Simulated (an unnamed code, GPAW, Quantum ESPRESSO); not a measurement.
# Angle-resolved view of monolayer AlClO, part 4 of 8

Aim: the bands that angle-resolved photoemission would see on monolayer AlClO, and the vacuum level.

unnamed code, Quantum ESPRESSO 7.5 and GPAW 26.7.0; DFT, LDA, plane-wave PAW, default files, scalar-relativistic (the session's first sound run).

So far, gap on the k-mesh (eV): step 2 (the crystal that the slab is cut from) 3.29.

## 5. The same cell in Quantum ESPRESSO

This step: DFT, LDA, plane waves, ultrasoft GBRV pseudopotentials, scalar-relativistic (Quantum ESPRESSO 7.5).

The main run's cell is run in Quantum ESPRESSO, with other potentials, to see which digits hang on the program.

File scf.in:

```
&control
  calculation = 'scf'
  prefix = 'pes'
  outdir = './tmp'
  pseudo_dir = './pp'
  tprnfor = .true.
/
&system
  ibrav = 0
  nat = 6
  ntyp = 3
  ecutwfc = 40.0
  ecutrho = 200.0
  occupations = 'smearing'
  nbnd = 24
  smearing = 'fd'
  degauss = 0.00147
/
&electrons
  conv_thr = 3.6e-08
  mixing_beta = 0.3
  electron_maxstep = 120
  mixing_mode = 'local-TF'
/
ATOMIC_SPECIES
Cl 35.4500 cl_lda_v1.4.uspp.F.UPF
Al 26.9815 al_lda_v1.uspp.F.UPF
O 15.9990 o_lda_v1.2.uspp.F.UPF
CELL_PARAMETERS angstrom
 3.090831040 0.000000000 0.000000000
 0.000000000 3.571770747 0.000000000
 0.000000000 0.000000000 19.602000000
ATOMIC_POSITIONS crystal
Cl 0.500000000 0.500000000 0.626311808
Al 0.000000000 0.500000000 0.541695991
O -0.000000000 0.000000000 0.519776309
O 0.500000000 0.500000000 0.480223691
Al 0.500000000 -0.000000000 0.458304009
Cl 0.000000000 -0.000000000 0.373688192
K_POINTS automatic
8 8 1 0 0 0
```

Command:

```bash
$ OMP_NUM_THREADS=1 mpirun -n 4 pw.x -nk 4 -in scf.in > scf.out
```

Log:

```text
Program PWSCF v.7.5 starts

     This program is part of the open-source Quantum ESPRESSO suite
     for quantum simulation of materials; please cite
         "P. Giannozzi et al., J. Phys.:Condens. Matter 21 395502 (2009);
         "P. Giannozzi et al., J. Phys.:Condens. Matter 29 465901 (2017);
         "P. Giannozzi et al., J. Chem. Phys. 152 154105 (2020);
          URL
     in publications or presentations arising from this work. More details at

     Parallel version (MPI & OpenMP), running on       4 processor cores
     Number of MPI processes:                 4
     Threads/MPI process:                     1

     MPI processes distributed on     1 nodes
     471080 MiB available memory on the printing compute node when the environment starts

     Current dimensions of program PWSCF are:
     Max number of different atomic species (ntypx) = 10
     Max number of k-points (npk) =  40000
     Max angular momentum in pseudopotentials (lmaxx) =  4
     Message from routine setup:
     using ibrav=0 with symmetry is DISCOURAGED, use correct ibrav instead

     K-points division:     npool     =       4
     Subspace diagonalization in iterative solution of the eigenvalue problem:
     a serial algorithm will be used

     G-vector sticks info
     --------------------
     sticks:   dense  smooth     PW     G-vecs:    dense   smooth      PW
     Sum         637     497    155                69767    49853    8589

     Using Slab Decomposition

     bravais-lattice index     =            0
     lattice parameter (alat)  =       5.8408  a.u.
     unit-cell volume          =    1460.3462 (a.u.)^3
     number of atoms/cell      =            6
     number of atomic types    =            3
     number of electrons       =        32.00
     number of Kohn-Sham states=           24
     kinetic-energy cutoff     =      40.0000  Ry
     charge density cutoff     =     200.0000  Ry
     scf convergence threshold =      3.6E-08
     mixing beta               =       0.3000
     number of iterations used =            8  local-TF  mixing
     Exchange-correlation= SLA  PZ   NOGX NOGC
                           (   1   1   0   0   0   0   0)

     celldm(1)=   5.840824  celldm(2)=   0.000000  celldm(3)=   0.000000
     celldm(4)=   0.000000  celldm(5)=   0.000000  celldm(6)=   0.000000

     crystal axes: (cart. coord. in units of alat)
               a(1) = (   1.000000   0.000000   0.000000 )
               a(2) = (   0.000000   1.155602   0.000000 )
               a(3) = (   0.000000   0.000000   6.341984 )

     reciprocal axes: (cart. coord. in units 2 pi/alat)
               b(1) = (  1.000000  0.000000  0.000000 )
               b(2) = (  0.000000  0.865350  0.000000 )
               b(3) = (  0.000000  0.000000  0.157679 )

     PseudoPot. # 1 for Cl read from file:
     ./pp/cl_lda_v1.4.uspp.F.UPF
     Pseudo is Ultrasoft + core correction, Zval =  7.0
     Generated by new atomic code, or converted to UPF format
     Using radial grid of  909 points,  6 beta functions with:
                l(1) =   0
                l(2) =   0
                l(3) =   1
                l(4) =   1
                l(5) =   2
                l(6) =   2
     Q(r) pseudized with  8 coefficients,  rinner =    1.300   1.300   1.300
                                                       1.300   1.300

     PseudoPot. # 2 for Al read from file:
     ./pp/al_lda_v1.uspp.F.UPF
     Pseudo is Ultrasoft + core correction, Zval =  3.0
     Generated by new atomic code, or converted to UPF format
     Using radial grid of  893 points,  3 beta functions with:
                l(1) =   0
                l(2) =   1
                l(3) =   2
     Q(r) pseudized with  8 coefficients,  rinner =    0.900   0.900   0.900
                                                       0.900   0.900

     PseudoPot. # 3 for O  read from file:
     ./pp/o_lda_v1.2.uspp.F.UPF
     Pseudo is Ultrasoft + core correction, Zval =  6.0
     Generated by new atomic code, or converted to UPF format
     Using radial grid of  737 points,  5 beta functions with:
                l(1) =   0
                l(2) =   0
                l(3) =   1
                l(4) =   1
                l(5) =   2
     Q(r) pseudized with  8 coefficients,  rinner =    0.900   0.900   0.900
                                                       0.900   0.900

     atomic species   valence    mass     pseudopotential
     Cl                7.00    35.45000     Cl( 1.00)
     Al                3.00    26.98150     Al( 1.00)
     O                 6.00    15.99900     O ( 1.00)

      8 Sym. Ops., with inversion, found ( 4 have fractional translation)

   Cartesian axes

     site n.     atom                  positions (alat units)
         1        Cl     tau(   1) = (   0.5000000   0.5778010   3.9720593  )
         2        Al     tau(   2) = (   0.0000000   0.5778010   3.4354271  )
         3        O      tau(   3) = (   0.0000000   0.0000000   3.2964129  )
         4        O      tau(   4) = (   0.5000000   0.5778010   3.0455708  )
         5        Al     tau(   5) = (   0.5000000   0.0000000   2.9065565  )
         6        Cl     tau(   6) = (   0.0000000   0.0000000   2.3699244  )

     number of k points=    25  Fermi-Dirac smearing, width (Ry)=  0.0015
                       cart. coord. in units 2pi/alat
        k(    1) = (   0.0000000   0.0000000   0.0000000), wk =   0.0312500
        k(    2) = (   0.0000000   0.1081687   0.0000000), wk =   0.0625000
        k(    3) = (   0.0000000   0.2163374   0.0000000), wk =   0.0625000
        k(    4) = (   0.0000000   0.3245062   0.0000000), wk =   0.0625000
        k(    5) = (   0.0000000  -0.4326749   0.0000000), wk =   0.0312500
        k(    6) = (   0.1250000   0.0000000   0.0000000), wk =   0.0625000
        k(    7) = (   0.1250000   0.1081687   0.0000000), wk =   0.1250000
        k(    8) = (   0.1250000   0.2163374   0.0000000), wk =   0.1250000
        k(    9) = (   0.1250000   0.3245062   0.0000000), wk =   0.1250000
        k(   10) = (   0.1250000  -0.4326749   0.0000000), wk =   0.0625000
        k(   11) = (   0.2500000   0.0000000   0.0000000), wk =   0.0625000
        k(   12) = (   0.2500000   0.1081687   0.0000000), wk =   0.1250000
        k(   13) = (   0.2500000   0.2163374   0.0000000), wk =   0.1250000
        k(   14) = (   0.2500000   0.3245062   0.0000000), wk =   0.1250000
        k(   15) = (   0.2500000  -0.4326749   0.0000000), wk =   0.0625000
        k(   16) = (   0.3750000   0.0000000   0.0000000), wk =   0.0625000
        k(   17) = (   0.3750000   0.1081687   0.0000000), wk =   0.1250000
[...]
iteration # 11     ecut=    40.00 Ry     beta= 0.30
     Davidson diagonalization with overlap
     ethr =  3.34E-07,  avg # of iterations =  2.6

     negative rho (up, down):  2.958E-02 0.000E+00

     total energy              =    -145.21526468 Ry
     estimated scf accuracy    <       0.00007313 Ry

     iteration # 12     ecut=    40.00 Ry     beta= 0.30
     Davidson diagonalization with overlap
     ethr =  2.29E-07,  avg # of iterations =  6.0

     negative rho (up, down):  2.946E-02 0.000E+00

     total energy              =    -145.21527319 Ry
     estimated scf accuracy    <       0.00000270 Ry

     iteration # 13     ecut=    40.00 Ry     beta= 0.30
     Davidson diagonalization with overlap
     ethr =  8.45E-09,  avg # of iterations =  3.0

     negative rho (up, down):  2.924E-02 0.000E+00

     total energy              =    -145.21527322 Ry
     estimated scf accuracy    <       0.00000844 Ry

     iteration # 14     ecut=    40.00 Ry     beta= 0.30
     Davidson diagonalization with overlap
     ethr =  8.45E-09,  avg # of iterations =  3.1

     negative rho (up, down):  2.931E-02 0.000E+00

     total energy              =    -145.21527516 Ry
     estimated scf accuracy    <       0.00000019 Ry

     iteration # 15     ecut=    40.00 Ry     beta= 0.30
     Davidson diagonalization with overlap
     ethr =  6.06E-10,  avg # of iterations =  3.7

     negative rho (up, down):  2.935E-02 0.000E+00

     total energy              =    -145.21527526 Ry
     estimated scf accuracy    <       0.00000018 Ry

     iteration # 16     ecut=    40.00 Ry     beta= 0.30
     Davidson diagonalization with overlap
     ethr =  5.76E-10,  avg # of iterations =  1.0

     negative rho (up, down):  2.936E-02 0.000E+00

     total energy              =    -145.21527523 Ry
     estimated scf accuracy    <       0.00000008 Ry

     iteration # 17     ecut=    40.00 Ry     beta= 0.30
     Davidson diagonalization with overlap
     ethr =  2.36E-10,  avg # of iterations =  2.0

     negative rho (up, down):  2.936E-02 0.000E+00

     End of self-consistent calculation

          k = 0.0000 0.0000 0.0000 (  6197 PWs)   bands (ev):

   -22.4505 -19.4247 -17.2363 -17.0304  -9.5032  -8.4913  -7.3842  -6.1774
    -5.7289  -5.4065  -4.1776  -4.1615  -3.6965  -3.6368  -3.4435  -3.4111
     2.8675   3.6265   4.0808   4.4016   4.8248   5.4011   5.4571   6.2760

          k = 0.0000 0.1082 0.0000 (  6195 PWs)   bands (ev):

   -22.3490 -19.5440 -17.2181 -17.0098  -9.6083  -8.1869  -7.2832  -6.7059
    -5.7304  -5.0774  -4.4313  -4.2949  -3.9206  -3.7094  -3.4713  -3.4007
     3.1891   3.7955   4.3644   4.5486   5.0790   5.2014   5.5413   6.3774

          k = 0.0000 0.2163 0.0000 (  6242 PWs)   bands (ev):

   -22.0538 -19.8937 -17.1543 -16.9650  -9.6467  -7.5915  -7.5604  -6.9871
    -5.6857  -5.0468  -4.9546  -4.6807  -4.2918  -3.8016  -3.4790  -3.3788
     3.9056   4.1936   4.6123   4.9943   5.1677   5.5747   5.9179   6.6690

          k = 0.0000 0.3245 0.0000 (  6238 PWs)   bands (ev):

   -21.5938 -20.4203 -17.0543 -16.9377  -9.4427  -8.3600  -6.9992  -6.5189
    -5.9937  -5.3092  -5.2714  -5.2306  -4.3202  -3.9855  -3.4352  -3.3677
     4.4233   4.6076   4.6923   5.2943   5.8115   5.8869   6.5840   7.0245

          k = 0.0000-0.4327 0.0000 (  6222 PWs)   bands (ev):

   -21.0223 -21.0223 -16.9673 -16.9673  -9.0013  -9.0013  -6.5016  -6.5016
    -5.9224  -5.9224  -5.3223  -5.3223  -4.2012  -4.2012  -3.3872  -3.3872
     4.6786   4.6786   4.9447   4.9447   6.5735   6.5735   6.8835   6.8835

          k = 0.1250 0.0000 0.0000 (  6190 PWs)   bands (ev):

   -22.3245 -19.5004 -17.1333 -16.9321  -9.3584  -8.5077  -7.4729  -6.3774
[...]
k = 0.1250 0.1082 0.0000 (  6208 PWs)   bands (ev):

[...]
k = 0.1250 0.2163 0.0000 (  6224 PWs)   bands (ev):

[...]
k = 0.1250 0.3245 0.0000 (  6233 PWs)   bands (ev):

[...]
k = 0.1250-0.4327 0.0000 (  6244 PWs)   bands (ev):

[...]
k = 0.2500 0.0000 0.0000 (  6236 PWs)   bands (ev):

[...]
k = 0.2500 0.1082 0.0000 (  6237 PWs)   bands (ev):

[...]
k = 0.2500 0.2163 0.0000 (  6223 PWs)   bands (ev):

[...]
k = 0.2500 0.3245 0.0000 (  6250 PWs)   bands (ev):

[...]
k = 0.2500-0.4327 0.0000 (  6230 PWs)   bands (ev):

[...]
k = 0.3750 0.0000 0.0000 (  6280 PWs)   bands (ev):

[...]
k = 0.3750 0.1082 0.0000 (  6252 PWs)   bands (ev):

[...]
k = 0.3750 0.2163 0.0000 (  6231 PWs)   bands (ev):

[...]
k = 0.3750 0.3245 0.0000 (  6248 PWs)   bands (ev):

[...]
k = 0.3750-0.4327 0.0000 (  6262 PWs)   bands (ev):

[...]
k =-0.5000 0.0000 0.0000 (  6300 PWs)   bands (ev):

[...]
k =-0.5000 0.1082 0.0000 (  6288 PWs)   bands (ev):

[...]
k =-0.5000 0.2163 0.0000 (  6252 PWs)   bands (ev):

[...]
-6.4584  -6.4584  -5.1902  -5.1902  -4.3181  -4.3181  -3.8354  -3.8354
     3.6985   3.6985   5.2912   5.2912   7.2713   7.2713   7.5260   7.5260

          k =-0.5000 0.3245 0.0000 (  6222 PWs)   bands (ev):

   -20.5946 -20.5946 -16.1580 -16.1580 -10.3211 -10.3211  -7.5816  -7.5816
    -6.6115  -6.6115  -5.0240  -5.0240  -4.3253  -4.3253  -4.0703  -4.0703
     3.8960   3.8960   4.5201   4.5201   7.2150   7.2150   7.4080   7.4080

          k =-0.5000-0.4327 0.0000 (  6196 PWs)   bands (ev):

   -20.5590 -20.5590 -16.1281 -16.1281 -10.5474 -10.5474  -7.2179  -7.2179
    -6.9117  -6.9117  -5.0220  -5.0220  -4.3255  -4.3255  -4.0903  -4.0903
     4.0292   4.0292   4.2330   4.2330   7.1246   7.1246   7.3339   7.3339

     the Fermi energy is     0.2444 ev

!    total energy              =    -145.21527525 Ry
     estimated scf accuracy    <          9.8E-10 Ry
     smearing contrib. (-TS)   =       0.00000000 Ry
     internal energy E=F+TS    =    -145.21527525 Ry

     The total energy is F=E-TS. E is the sum of the following terms:
     one-electron contribution =    -987.64742048 Ry
     hartree contribution      =     502.77379997 Ry
     xc contribution           =     -42.31092939 Ry
     ewald contribution        =     381.96927466 Ry

     convergence has been achieved in  17 iterations

     negative rho (up, down):  2.936E-02 0.000E+00

     Forces acting on atoms (cartesian axes, Ry/au):

     atom    1 type  1   force =     0.00000000    0.00000000    0.00519856
     atom    2 type  2   force =     0.00000000    0.00000000    0.00408697
     atom    3 type  3   force =     0.00000000    0.00000000    0.00097556
     atom    4 type  3   force =     0.00000000    0.00000000   -0.00097556
     atom    5 type  2   force =     0.00000000    0.00000000   -0.00408697
     atom    6 type  1   force =     0.00000000    0.00000000   -0.00519856

     Total force =     0.009453     Total SCF correction =     0.000028

     XML data file, charge density, pseudopotentials, collected wavefunctions

     Called by init_run:

     Called by electrons:

     Called by c_bands:

     Called by *egterg:

     Called by h_psi:

     General routines

     Parallel routines

=------------------------------------------------------------------------------=
   JOB DONE.
=------------------------------------------------------------------------------=
```

Numbers from this step:

| Quantity | Value |
| --- | --- |
| free energy | -1975.7545 eV |
| Fermi energy | 0.2444 eV |
| gap on the k-mesh | 6.065 eV |

## 6. Quantum ESPRESSO: planar potential

pp.x writes the bare plus Hartree potential and average.x takes its planar mean, whose flat part in the vacuum is the vacuum level.

File pp.in:

```
&inputpp
  prefix = 'pes'
  outdir = './tmp'
  filplot = 'v.dat'
  plot_num = 11
/
```

File average.in:

```
1
v.dat
1.0
400
3
3.779
```

Command:

```bash
$ OMP_NUM_THREADS=1 pp.x -in pp.in > pp.out
$ OMP_NUM_THREADS=1 average.x < average.in > average.out
```

Log:

```text
[banner, memory and clock lines left out]
Program POST-PROC v.7.5 starts

          URL

     ./tmp/pes.save/

     IMPORTANT: XC functional enforced from input :
     Exchange-correlation= PZ
                           (   1   1   0   0   0   0   0)
     Any further DFT definition will be discarded
     Please, verify this is what you really want

     G-vector sticks info

     negative rho (up, down):  2.936E-02 0.000E+00

     Calling punch_plot, plot_num =  11
     Writing data to file  v.dat
     Message from routine chdens:
     namelist plot not found or invalid, exiting
```

Numbers from this step:

```
ionisation potential, upper face                                    : 7.948 eV
upper vacuum level less the lowest empty level (Kohn–Sham affinity) : 1.883 eV
ionisation potential, lower face                                    : 7.948 eV
```

The planar mean, electrostatic potential oscillates, so the rows of the table below give means over windows of 1 Å about each position, cut where the curve ends. Its maxima inside the range that stand out by 2 % of the span (Å: eV): 8.1: 1.38, 9.8: -6.88, 11.5: 1.38. Its minima: 7.4: -8.98, 9.3: -10.8, 10.3: -10.8, 12.3: -8.98.

From the valence-band maximum. The planar mean, electrostatic potential by z; means over each step:

| z (Å) | planar mean, electrostatic potential (eV) |
| --- | --- |
| 0 | 7.95 |
| 1 | 7.95 |
| 2 | 7.95 |
| 3 | 7.95 |
| 4 | 7.95 |
| 5 | 7.93 |
| 6 | 7.27 |
| 7 | -2.88 |
| 8 | -1.15 |
| 9 | -7.64 |
| 10 | -8.89 |
| 11 | -3.41 |
| 12 | -4.52 |
| 13 | 3.03 |
| 14 | 7.78 |
| 15 | 7.94 |
| 16 | 7.95 |
| 17 | 7.95 |
| 18 | 7.95 |
| 19 | 7.95 |

(Part 4 of 8 ends here.)

[Logs are printed without paths, hosts, clocks, repeated set-up lines and the standing remarks that a program may print on its own settings, such as how far it seeks lower states.]

[Hosts, paths, dates, database ids (printed as entryN), source tags and the programs' standing remarks are cut or masked in the printed files.]

[Maps of the electrostatic potential energy from the unnamed code leave out the sawtooth potential of an applied field or a dipole correction, so their vacuum need not be flat; work functions include it.]
